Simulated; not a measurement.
# Charge state +2 of Al_N in AlN (P6_3mc), part 2 of 2

One charge state (+2) of a antisite in AlN (P6_3mc), run in a cell of 72 host atoms with 1 N taken out and 1 Al put in.

Plane-wave PAW DFT, r2SCAN; relaxation and single points of a defect supercell at fixed charge in a uniform background.

So far: The structure; Relaxation, r2SCAN.

### Step 3. Single point on the relaxed structure

Level of this step: plane-wave PAW DFT, r2SCAN; single point of a charged defect supercell on the structure relaxed with r2SCAN; PAW set soft_1.

Defect states can disperse in a cell of this size, so the energy is taken again at a 2×2×2 shifted mesh, on the relaxed structure. This run also reports how far each state near the gap is spread.

The sampling is now a 2×2×2 shifted mesh.

Input file qp2.point/input.yaml:

```yaml
crystal:
  checkpoint: "../qp2.relax.run"
  host: checkpoint
total_charge: 2
basis:
  ecutwfc: 500
  xc_grid: 2
hamiltonian:
  xc: r2scan
  pseudopotentials: { kind: paw, paw: { folder: soft_1 } }
kpoints:
  mp_grid: { grid: [2, 2, 2], shift: [0.5, 0.5, 0.5] }
scf:
  occupations: { method: fermi_dirac, width: 0.01 }
  max_iter: 80
output:
  forces: true
  eigenvalues: true
  charged_corrections:
    epsilon: [4.49, 4.49, 4.72]
    static_epsilon: [8.15, 8.15, 9.65]
    defect_position: [0.555556, 0.444444, 0.440398]
  eigenstates: { localisation: true }
  populations: true
checkpoint:
  read: "../qp2.relax.run"
  write: "../qp2.point.run"
  compress: false
  write_wavefunctions: false
  write_every: 100000
```

Started as:

```
$ dft run input.yaml --threads 4 --pin off --max-ram 7536MiB --backend cpu --events-out ev --progress --plain --runs-dir out
```

Numbers of over 12 decimals in the logs are rounded to 6 here.

Output:

```text
[...]
crystal.checkpoint: the structure is that of <dir>, a `relax` run, at its step 22: its result, under r2scan at a charge of 2 e; 72 atoms read, 0 with a starting moment; crystal.structure_sha256 for this input is
[...]
Crystal: 72 atoms, lattice volume = 748.907 Å³
Basis set: ecut = 500 eV, 18913 PW (Γ), exchange–correlation on 144×144×150 points (8 copies of the dense FFT grid, shifted against one another)
Bands: 214, of which v1, the nominal top of the filled ones, is band 142 counted from 1 (141 counted from 0)
Symmetry: 1 space group operations
[...]
k-points: 4 of 8 (time reversal used)
[...]
SCF iter   7: F=-33588.743769 eV  HF=-33588.743769 eV  |F-HF|=1.32e-9  |Δ(HF+E_count)|=   8.19e-8  Δρ=1.34e-6  dr2=1.36e-8  dr2_τ=1.05e-9  ethr=3.52e-11  ⟨swp⟩=12.8  Hψ=4058  notcnv=0
SCF 1 converged in 7 iterations: F = -33588.743769 eV  dr2 = 1.36e-8
[...]
SCF converged after 7 iterations
Free energy (F): -33588.743769 eV
[...]
Internal energy: -33588.743769 eV  (E = F + TS)
E sigma→0 (E₀):  -33588.743769 eV
Fermi energy:    10.309659 eV
[...]
--- Forces (eV/Å), atoms counted from 1 ---
  atom   1  Al     0.03857582    -0.02050521    -0.11047448
  atom   2  Al    -0.07507977     0.05539456    -0.01244106
  [... 8 atoms left out ...]
  atom  11  N      0.06046639    -0.04781670     0.02028908
  [... 14 atoms left out ...]
  atom  26  Al     0.03576181    -0.02623289     0.06081953
  atom  27  N     -0.06353097     0.01481138     0.02497340
  atom  28  N     -0.10824613    -0.05231483     0.00414421
  [... 4 atoms left out ...]
  atom  33  Al     0.09188061    -0.05298132     0.10044405
  atom  34  Al    -0.06518477     0.05365334     0.02284535
  atom  35  Al     0.11071508    -0.03235196    -0.14221754
  [... 7 atoms left out ...]
  atom  43  N      0.05459711    -0.00570402     0.02823364
  [... 14 atoms left out ...]
  atom  58  Al     0.03946918    -0.06762012    -0.01512430
  [... 5 atoms left out ...]
  atom  64  N     -0.04512418     0.01533636    -0.01702139
  [... 8 atoms left out ...]
  max |Σ_I F_I| component: 1.08e-2 eV/Å
[...]
F Makov-Payne    = n/a  (the rows are of the electrons' constant alone; dft place-levels tells what screens the charge)
[...]
--- Band table (eV) ---
[...]
[... further k-points left out ...]
--- Löwdin populations: 72 sites ---
  site symbol       q [e]
     0     Al      1.8288
     1     Al      1.8353
  [... 8 atoms left out ...]
    10      N      6.0546
  [... 14 atoms left out ...]
    25     Al      2.0855
    26      N      5.9591
    27      N      5.9836
  [... 4 atoms left out ...]
    32     Al      1.9283
    33     Al      1.9878
    34     Al      2.7730
  [... 7 atoms left out ...]
    42      N      6.0310
  [... 14 atoms left out ...]
    57     Al      2.0699
  [... 5 atoms left out ...]
    63      N      6.0279
  [... 8 atoms left out ...]
  spilling = 0.008562 (of n_electrons = 284.000000)
```

Wall time 76 s (4 threads of Arm Neoverse V1, shared host); peak memory 3.9 GiB; 4.8 min of CPU time.

The column dr2 measures how far the density is from self-consistency, as an energy; F and HF (Harris–Foulkes) agree once it is small.

Under r2SCAN at a 2×2×2 shifted mesh the largest force component on this structure is 0.14 eV/Å, so it isn't at rest in these settings.

From eigenstates.tsv, first k-point; energies on the run's zero. The participation number counts the atoms that a state is spread over, of 72; bands count from 0.

```
spin  band  energy (eV)  occupation  participation  largest share on  share
both   136        6.561        2.00           40.3               N20   0.05
both   137        6.579        2.00           41.7               N23   0.04
both   138        6.678        2.00           37.1               N12   0.05
both   139        6.793        2.00           36.9               N51   0.05
both   140        6.908        2.00           16.9              Al35   0.18
both   141        9.600        2.00            8.2              Al35   0.27
both   142       10.857        0.00            9.3              Al35   0.27
both   143       11.286        0.00           11.6              Al35   0.19
both   144       12.492        0.00           22.0              Al26   0.16
both   145       12.809        0.00           48.9              Al26   0.07
both   146       12.968        0.00           59.4              Al30   0.04
```

Under r2SCAN at the first k-point of a 2×2×2 shifted mesh, the highest filled state is spread over 8 of 72 atoms, and the lowest empty one, 1.26 eV above it, is spread over 9 of 72 atoms.

Löwdin populations of the atoms near the centre, and their excess over far atoms of the same element, which can also hold differences between inequivalent host sites (the log counts sites from 0):

| atom | distance from the centre (Å) | electrons | excess |
| --- | --- | --- | --- |
| Al35 | 1.00 | 2.773 | 0.928 |
| Al34 | 1.86 | 1.988 | 0.143 |
| Al58 | 2.02 | 2.070 | 0.225 |
| Al26 | 2.39 | 2.085 | 0.241 |
| Al33 | 2.81 | 1.928 | 0.084 |
| N27 | 2.89 | 5.959 | -0.098 |
| N28 | 2.89 | 5.984 | -0.073 |
| N43 | 3.06 | 6.031 | -0.026 |

From the caveats of place-levels on the r2SCAN run of this state at a 2×2×2 shifted mesh, each cut to its opening words:

- charge +2: it parts from the run that its charge is read beside by 2 carriers, of which the mean alone is read, by its potential at epsilon [4.49, 4.49, 4.72], taken for [...]
- charge +2: its alignment with the host at atomic sites is doubtful: the mean over the far sites moves by -0.0562 eV from their farther parts to their nearer, more than [...]
- charge +2: the far atoms show a dipole or second moment of the defect's charge, for which the correction takes or leaves out 0.085 eV: further moments aren't read, and [...]
- charge +2: its displacements don't fall off away from the defect: farther atoms stand 0.058 Å off the host's places

### Step 4. Results

```json
{
  "charge": "+2",
  "total moment": "none, the run has no spin polarisation",
  "energy gained in the first finished relaxation of this state as set up": "14.63 eV, from the randomly displaced start",
  "largest displacement from the ideal sites": "1.00 Å",
  "neighbours of Al35": "N 2.03, N 2.18, Al 2.25, Al 2.41, Al 2.45, Al 2.67 Å",
  "correction by place-levels, image charge and alignment (r2SCAN)": "1.08 eV",
  "move of Al35 off its site": "1.00 Å",
  "highest filled state at the first k-point": "spread over 8 of 72 atoms",
  "lowest empty state at the first k-point": "1.26 eV above it, spread over 9 of 72 atoms"
}
```

At charge +2 the cell relaxes by 14.63 eV from its start (a figure that depends in part on that start) in its first finished relaxation; after the last one (r2SCAN) atoms stand up to 1.00 Å from the ideal sites; at the first k-point the highest filled state is spread over 8 of 72 atoms and the lowest empty one lies 1.26 eV above it. place-levels (r2SCAN) holds charge +2 at 0 μB, and puts (+2/+1) at 2.31 eV above the valence top, with a gap of 4.88 eV. The energy fell by 14.628 eV from the randomly displaced start; against the sites as typed, Al35 ends farthest off, by 1.00 Å, once the mean shift is taken out. Al35 ends 1.00 Å from where it was put, so the defect's name tells the start alone. Against a neutral run at the same places, place-levels reads the difference in charge as narrow (1.66 Å where it is widest against the cell, wide from 1.72 Å); the carrier so read can be that of either run. What this leaves open: r2SCAN makes the gap too small and tends to spread out bound carriers; force components of up to 0.14 eV/Å remain in a run at the final settings.

[Logs are printed without paths, hosts, clocks, repeated set-up lines and the standing remarks that a program may print on its own settings, such as how far it seeks lower states.]

[Hosts, paths, dates, database ids (printed as entryN), source tags and the programs' standing remarks are cut or masked in the printed files.]

[A defect's name tells the site on which it was built; relaxed atoms can leave that site.]

[For some hosts the program warned that the k-mesh of the response run may be too coarse for force constants and the static dielectric constant; such warnings are not shown here.]
